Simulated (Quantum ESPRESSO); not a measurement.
# TlBr (Pm-3m): zone-centre phonons, part 2 of 2

Aim: the zone-centre modes of TlBr (Pm-3m).

Quantum ESPRESSO 7.5; DFT LDA, scalar-relativistic, plane waves, PseudoDojo norm-conserving pseudopotentials.

So far. Step 2 (A first look): A gap of 1.7 eV opens on this mesh, so the crystal is taken as an insulator; the start stands at -2.6 GPa. Step 4 (Self-consistent run for the response): The cell stands at -0.016 GPa, close enough for phonons. The relaxed cell has a = 3.839 Å (conventional setting).

**5. Linear response at Γ**

At q = 0 one unit cell holds all displacements; symmetry groups them into irreducible representations that are solved one by one. The response to a field gives ε∞ and the Born charges, which polar modes need.

The input, ph.in:

```
phonons
 &inputph
    prefix='x',
    outdir='./tmp',
    fildyn='g.dyn',
    tr2_ph=1.0d-18,
    epsil=.true.,
 /
0.000000000000 0.000000000000 0.000000000000
```

Launch:

```
OMP_NUM_THREADS=1 mpirun -n 4 ph.x -nk 4 -in ph.in > ph.out
```

What it wrote:

```text
[banners, grids, parts of the stress and lines that vanish by symmetry left out]
[banner, memory and clock lines left out]
Program PHONON v.7.5

     ./tmp/x.save/

     IMPORTANT: XC functional enforced from input :
     Exchange-correlation= PW
                           (   1   4   0   0   0   0   0)
     Any further DFT definition will be discarded
     Please, verify this is what you really want

     G-vector sticks info

     Reading collected, re-writing distributed wavefunctions in ./tmp/

     Number and degeneracy of irreps per q-point
       N         xq(1)         xq(2)         xq(3)   N irreps
       1   0.000000000   0.000000000   0.000000000       2
        3   3

     Calculation of q =    0.0000000   0.0000000   0.0000000

     phonons

     bravais-lattice index     =            0
     lattice parameter (alat)  =       7.2539  a.u.
     unit-cell volume          =     381.6909 (a.u.)^3
     number of atoms/cell      =            2
     number of atomic types    =            2
     kinetic-energy cut-off    =      62.0000  Ry
     charge density cut-off    =     248.0000  Ry
     convergence threshold     =      1.0E-18
     beta                      =       0.7000
     number of iterations used =            4
     Exchange-correlation= PW
                           (   1   4   0   0   0   0   0)

     celldm(1)=    7.25388  celldm(2)=    0.00000  celldm(3)=    0.00000
     celldm(4)=    0.00000  celldm(5)=    0.00000  celldm(6)=    0.00000

     crystal axes: (cart. coord. in units of alat)
               a(1) = (  1.0000  0.0000  0.0000 )
               a(2) = (  0.0000  1.0000  0.0000 )
               a(3) = (  0.0000  0.0000  1.0000 )

     reciprocal axes: (cart. coord. in units 2 pi/alat)
               b(1) = (  1.0000  0.0000  0.0000 )
               b(2) = (  0.0000  1.0000  0.0000 )
               b(3) = (  0.0000  0.0000  1.0000 )

     Atoms inside the unit cell:

     Cartesian axes

     site n.  atom      mass           positions (alat units)
        1  Tl    204.3800   tau(    1) = (    0.00000    0.00000    0.00000  )
        2  Br     79.9040   tau(    2) = (    0.50000    0.50000    0.50000  )

     Computing dynamical matrix for
                    q = (   0.0000000   0.0000000   0.0000000 )

     49 Sym.Ops. (with q -> -q+G )

     G cutoff =  330.5469  (  25269 G-vectors)     FFT grid: ( 40, 40, 40)
     number of k points=    20
                       cart. coord. in units 2pi/alat
        k(    1) = (   0.0000000   0.0000000   0.0000000), wk =   0.0092593
        k(    2) = (   0.0000000   0.0000000   0.1666667), wk =   0.0555556
        k(    3) = (   0.0000000   0.0000000   0.3333333), wk =   0.0555556
        [... further k-points left out ...]

     PseudoPot. # 1 for Tl read from file:
     ./pseudo/Tl.upf
     Pseudo is Norm-conserving + core correction, Zval = 13.0
     Using radial grid of 1936 points,  6 beta functions with:
                l(1) =   0
                l(2) =   0
                l(3) =   1
                l(4) =   1
                l(5) =   2
                l(6) =   2

     PseudoPot. # 2 for Br read from file:
     ./pseudo/Br.upf
     Pseudo is Norm-conserving + core correction, Zval =  7.0
     Using radial grid of 1084 points,  6 beta functions with:
                l(1) =   0
                l(2) =   0
                l(3) =   1
                l(4) =   1
                l(5) =   2
                l(6) =   2

     Mode symmetry, O_h (m-3m)  point group:

     Electric field:
     Dielectric constant
     Born effective charges as d Force / d E

     Atomic displacements:
     There are    2 irreducible representations

     Representation     1      3 modes -  To be done

     Representation     2      3 modes -  To be done

     Alpha used in Ewald sum =   2.4000

     Electric Fields Calculation

      iter #   1   av.it.:   7.3
      thresh= 1.000E-02 alpha_mix =  0.700 |ddv_scf|^2 =  4.318E-07

      iter #   2   av.it.:  13.0
      thresh= 6.571E-05 alpha_mix =  0.700 |ddv_scf|^2 =  3.266E-07

      iter #   3   av.it.:  12.2
      thresh= 5.715E-05 alpha_mix =  0.700 |ddv_scf|^2 =  3.490E-09

      iter #   4   av.it.:  12.1
      thresh= 5.908E-06 alpha_mix =  0.700 |ddv_scf|^2 =  4.261E-11

      iter #   5   av.it.:  12.2
      thresh= 6.527E-07 alpha_mix =  0.700 |ddv_scf|^2 =  4.608E-13

      iter #   6   av.it.:  12.2
      thresh= 6.788E-08 alpha_mix =  0.700 |ddv_scf|^2 =  2.722E-15

      iter #   7   av.it.:  12.6
      thresh= 5.217E-09 alpha_mix =  0.700 |ddv_scf|^2 =  5.799E-17

      iter #   8   av.it.:  12.7
      thresh= 7.615E-10 alpha_mix =  0.700 |ddv_scf|^2 =  6.312E-20

     End of electric fields calculation

          Dielectric constant in cartesian axis

          (       7.764211991       0.000000000       0.000000000 )
          (       0.000000000       7.764211991       0.000000000 )
          (       0.000000000       0.000000000       7.764211991 )

          Effective charges (d Force / dE) in cartesian axis without acoustic sum rule applied (asr)

           atom    1  Tl    Mean Z*:        2.18682
      Ex  (        2.18682        0.00000        0.00000 )
      Ey  (        0.00000        2.18682        0.00000 )
      Ez  (        0.00000        0.00000        2.18682 )
           atom    2  Br    Mean Z*:       -2.23149
      Ex  (       -2.23149        0.00000        0.00000 )
      Ey  (        0.00000       -2.23149        0.00000 )
      Ez  (        0.00000        0.00000       -2.23149 )

          Effective charges Sum: Mean:       -0.04467
             -0.04467        0.00000        0.00000
              0.00000       -0.04467        0.00000
              0.00000        0.00000       -0.04467

          Effective charges (d Force / dE) in cartesian axis with asr applied:
           atom    1  Tl    Mean Z*:        2.20916
      E*x (        2.20916        0.00000        0.00000 )
      E*y (        0.00000        2.20916        0.00000 )
      E*z (        0.00000        0.00000        2.20916 )
           atom    2  Br    Mean Z*:       -2.20916
      E*x (       -2.20916        0.00000        0.00000 )
      E*y (        0.00000       -2.20916        0.00000 )
      E*z (        0.00000        0.00000       -2.20916 )

     Representation #   1 modes #   1   2   3

     Self-consistent Calculation

      iter #   1   av.it.:   6.3
      thresh= 1.000E-02 alpha_mix =  0.700 |ddv_scf|^2 =  2.414E-07

      iter #   2   av.it.:  12.4
      thresh= 4.913E-05 alpha_mix =  0.700 |ddv_scf|^2 =  7.783E-08

      iter #   3   av.it.:  12.6
      thresh= 2.790E-05 alpha_mix =  0.700 |ddv_scf|^2 =  3.870E-09

      iter #   4   av.it.:  12.5
      thresh= 6.221E-06 alpha_mix =  0.700 |ddv_scf|^2 =  4.682E-11

      iter #   5   av.it.:  12.6
      thresh= 6.843E-07 alpha_mix =  0.700 |ddv_scf|^2 =  1.068E-12

      iter #   6   av.it.:  12.4
      thresh= 1.034E-07 alpha_mix =  0.700 |ddv_scf|^2 =  1.238E-15

[...]
End of self-consistent calculation

     Convergence has been achieved

     Representation #   2 modes #   4   5   6

     Self-consistent Calculation

[...]
iter #   2   av.it.:  12.9
      thresh= 1.693E-04 alpha_mix =  0.700 |ddv_scf|^2 =  2.528E-06

      iter #   3   av.it.:  12.2
      thresh= 1.590E-04 alpha_mix =  0.700 |ddv_scf|^2 =  7.067E-10

      iter #   4   av.it.:  12.4
      thresh= 2.658E-06 alpha_mix =  0.700 |ddv_scf|^2 =  3.967E-11

      iter #   5   av.it.:  12.8
      thresh= 6.299E-07 alpha_mix =  0.700 |ddv_scf|^2 =  2.858E-12

      iter #   6   av.it.:  12.4
      thresh= 1.690E-07 alpha_mix =  0.700 |ddv_scf|^2 =  8.386E-15

      iter #   7   av.it.:  12.6
      thresh= 9.157E-09 alpha_mix =  0.700 |ddv_scf|^2 =  1.876E-16

      iter #   8   av.it.:  12.4
      thresh= 1.370E-09 alpha_mix =  0.700 |ddv_scf|^2 =  5.388E-19

     End of self-consistent calculation

     Convergence has been achieved

     Number of q in the star =    1
     List of q in the star:
          1   0.000000000   0.000000000   0.000000000

          Dielectric constant in cartesian axis

          (       7.764211991       0.000000000       0.000000000 )
          (       0.000000000       7.764211991       0.000000000 )
          (       0.000000000       0.000000000       7.764211991 )

          Effective charges (d Force / dE) in cartesian axis without acoustic sum rule applied (asr)

           atom    1  Tl    Mean Z*:        2.18682
      Ex  (        2.18682        0.00000        0.00000 )
      Ey  (        0.00000        2.18682        0.00000 )
      Ez  (        0.00000        0.00000        2.18682 )
           atom    2  Br    Mean Z*:       -2.23149
      Ex  (       -2.23149        0.00000        0.00000 )
      Ey  (        0.00000       -2.23149        0.00000 )
      Ez  (        0.00000        0.00000       -2.23149 )

          Effective charges Sum: Mean:       -0.04467
             -0.04467        0.00000        0.00000
              0.00000       -0.04467        0.00000
              0.00000        0.00000       -0.04467

          Effective charges (d Force / dE) in cartesian axis with asr applied:
           atom    1  Tl    Mean Z*:        2.20916
      E*x (        2.20916        0.00000        0.00000 )
      E*y (        0.00000        2.20916        0.00000 )
      E*z (        0.00000        0.00000        2.20916 )
           atom    2  Br    Mean Z*:       -2.20916
      E*x (       -2.20916        0.00000        0.00000 )
      E*y (        0.00000       -2.20916        0.00000 )
      E*z (        0.00000        0.00000       -2.20916 )

     Diagonalizing the dynamical matrix

     q = (    0.000000000   0.000000000   0.000000000 )

 **************************************************************************
     freq (    1) =      -0.043344 [THz] =      -1.445806 [cm-1]
     freq (    2) =      -0.043344 [THz] =      -1.445806 [cm-1]
     freq (    3) =      -0.043344 [THz] =      -1.445806 [cm-1]
     freq (    4) =       1.413858 [THz] =      47.161215 [cm-1]
     freq (    5) =       1.413858 [THz] =      47.161215 [cm-1]
     freq (    6) =       1.413858 [THz] =      47.161215 [cm-1]
 **************************************************************************

     Mode symmetry, O_h (m-3m)  point group:

     freq (   1-   3) =         -1.4  [cm-1]   --> T_1u G_15  G_4- I
     freq (   4-   6) =         47.2  [cm-1]   --> T_1u G_15  G_4- I
```

Elapsed: 3.3 min, on 4 MPI ranks of Intel Xeon at 2.50GHz (Skylake/Cascade Lake), shared host; 11 min of CPU time.

Numbers from this step:

- miss of the charge sum rule: 0.04467 e
- largest acoustic frequency at the zone centre before the sum rule: -1.45 cm⁻¹
- highest optical zone-centre mode (no LO-TO term): 47.16 cm⁻¹
- lowest optical zone-centre mode: 47.16 cm⁻¹
- mean high-frequency dielectric constant: 7.764
- largest Born charge in size (third of the trace): 2.232 e

Born charge (rows field, columns displacement), before the sum rule (e), principal values of the symmetric part by kind of site:

```csv
atom,atoms with these values,low,middle,high,mean
Tl1,1,2.19,2.19,2.19,2.19
Br2,1,-2.23,-2.23,-2.23,-2.23
```

In full for Tl1:

```
2.19 0.00 0.00
0.00 2.19 0.00
0.00 0.00 2.19
```

High-frequency dielectric tensor:

```
7.76 0.00 0.00
0.00 7.76 0.00
0.00 0.00 7.76
```

The acoustic modes at Γ come out as far as 1.4 cm⁻¹ from zero, where they should vanish, a small numerical error; the Born charges miss their sum rule by 0.045 e, which is fair.

**6. Modes with the sum rule**

A rigid shift of the crystal must cost nothing, but grids and finite bases break this; the acoustic sum rule is imposed before the matrix is diagonalised again. With Born charges the intensities follow, and the static dielectric tensor.

The input, dynmat.in:

```
 &input
    fildyn='g.dyn',
    asr='simple',
    fileig='dynmat.eig',
    lperm=.true.,
 /
```

Launch:

```
dynmat.x -in dynmat.in > dynmat.out
```

What it wrote:

```text
[banner, memory and clock lines left out]
Program DYNMAT v.7.5

     Reading Dynamical Matrix from file g.dyn
     ...Force constants read
     ...epsilon and Z* read
     A direction for q was not specified:TO-LO splitting will be absent

     Polarizability (A^3 units)
     multiply by 0.307244 for Clausius-Mossotti correction
        30.445459    0.000000    0.000000
         0.000000   30.445459    0.000000
         0.000000    0.000000   30.445459

     IR activities are in (D/A)^2/amu units

# mode   [cm-1]    [THz]      IR
    1     -0.00   -0.0000    0.0000
    2     -0.00   -0.0000    0.0000
    3      0.00    0.0000    0.0000
    4     47.17    1.4142    1.9601
    5     47.17    1.4142    1.9601
    6     47.17    1.4142    1.9601

Electronic dielectric permittivity tensor (relative, adimensional)
         7.764212    0.000000    0.000000
         0.000000    7.764212    0.000000
         0.000000    0.000000    7.764212

 ... with zone-center polar mode contributions
        40.978527    0.000000    0.000000
         0.000000   40.978527    0.000000
         0.000000    0.000000   40.978527
```

The job ended after 0.81 s (1 thread).

Numbers from this step:

```
highest optical zone-centre mode (no LO-TO term) : 47.17 cm⁻¹
lowest optical zone-centre mode                  : 47.17 cm⁻¹
mean static dielectric constant                  : 40.98
```

Unit eigenvectors of the mass-weighted matrix after the sum rule; no LO-TO term. Modes at Γ, with each element's share of the kinetic energy:

```csv
mode,frequency (cm⁻¹),symmetry,Tl %,Br %
1,0.0,acoustic,72,28
2,0.0,acoustic,72,28
3,0.0,acoustic,72,28
4,47.2,T1u,28,72
5,47.2,T1u,28,72
6,47.2,T1u,28,72
```

Displacements in mode 5 (47.2 cm⁻¹), the largest set to 1:
```
Tl1  0.00  0.00 -0.39
Br2  0.00  0.00  1.00
```

Degenerate modes summed, no LO-TO term. Infrared lines, with heights relative to the strongest:

```csv
position (cm⁻¹),lines merged,label,"IR intensity, relative"
47,3,T1u,100
```

Static dielectric tensor (ions relaxed, fixed cell):

```
40.98  0.00  0.00
 0.00 40.98  0.00
 0.00  0.00 40.98
```

The rule moves no optical mode by more than 0.1 cm⁻¹.

**7. Modes along a direction of q (1 0 0)**

A longitudinal polar mode sets up a macroscopic field that stiffens it; the term hangs on the direction from which q goes to zero.

The input, dynmat.in:

```
 &input
    fildyn='g.dyn',
    asr='simple',
    fileig='dynmat.eig',
    q(1)=1.0,
    q(2)=0.0,
    q(3)=0.0,
 /
```

Launch:

```
dynmat.x -in dynmat.in > dynmat.out
```

What it wrote:

```text
[banner, memory and clock lines left out]
Program DYNMAT v.7.5

     Reading Dynamical Matrix from file g.dyn
     ...Force constants read
     ...epsilon and Z* read

     Polarizability (A^3 units)
     multiply by 0.307244 for Clausius-Mossotti correction
        30.445459    0.000000    0.000000
         0.000000   30.445459    0.000000
         0.000000    0.000000   30.445459

     IR activities are in (D/A)^2/amu units

# mode   [cm-1]    [THz]      IR
    1     -0.00   -0.0000    0.0000
    2     -0.00   -0.0000    0.0000
    3      0.00    0.0000    0.0000
    4     47.17    1.4142    1.9601
    5     47.17    1.4142    1.9601
    6    108.37    3.2489    1.9601
```

It took 0.76 s on 1 thread.

Read from the output:

- highest mode moved by the LO-TO term: 108.4 cm⁻¹

Zone-centre frequencies as printed; negative means imaginary. Modes:

```csv
mode,frequency (cm⁻¹)
1,0
2,0
3,0
4,47.17
5,47.17
6,108.4
```

The field moves one mode, from 47 to 108 cm⁻¹; the others stay.

**8. Results**

| Property | Result |
| --- | --- |
| space group after relaxation | Pm-3m |
| volume per atom | 28.3 Å³ |
| gap on the k-mesh | 1.37 eV |
| highest optical zone-centre mode (no LO-TO term) | 47.2 cm⁻¹ |
| highest mode moved by the LO-TO term | 108.4 cm⁻¹ |
| mean high-frequency dielectric constant | 7.76 |
| largest Born charge in size (third of the trace) | 2.23 e |
| mean static dielectric constant | 41.0 |
| imaginary optical modes at the zone centre (no q mesh in this session) | none |

**Reading.** At the LDA level the optical modes of TlBr (Pm-3m) at the zone centre (no LO-TO term) lie at 47 cm⁻¹. Along the directions run, the highest mode that the macroscopic field moves lies at 108 cm⁻¹. Lattice motion raises the mean dielectric constant from 7.764 to 40.98. The Born charge of Br is -2.232 e against a formal charge of -1: displacements drive charge along the bonds, a mark of mixed ionic and covalent bonding and of large LO-TO splittings. The Lyddane-Sachs-Teller relation holds: (ωLO/ωTO)² is 5.28 and ε₀/ε∞ is 5.28. Left out of this account: PBE with PseudoDojo NC, since it is gradient-corrected and no frozen-mode check or second program bears its response out; PBEsol with PseudoDojo NC, since it is gradient-corrected and no frozen-mode check or second program bears its response out. What is said of the levels holds for those shown. These are harmonic frequencies at zero temperature: anharmonic shifts and linewidths and thermal expansion are left out. Spin-orbit coupling is left out, which can matter for the heavy elements here.

[Host names and launcher messages were left out of these logs when they were recorded.]

[Logs are printed without paths, hosts, clocks, repeated set-up lines and the standing remarks that a program may print on its own settings, such as how far it seeks lower states.]

[Hosts, paths, dates, database ids (printed as entryN), source tags and the programs' standing remarks are cut or masked in the printed files.]
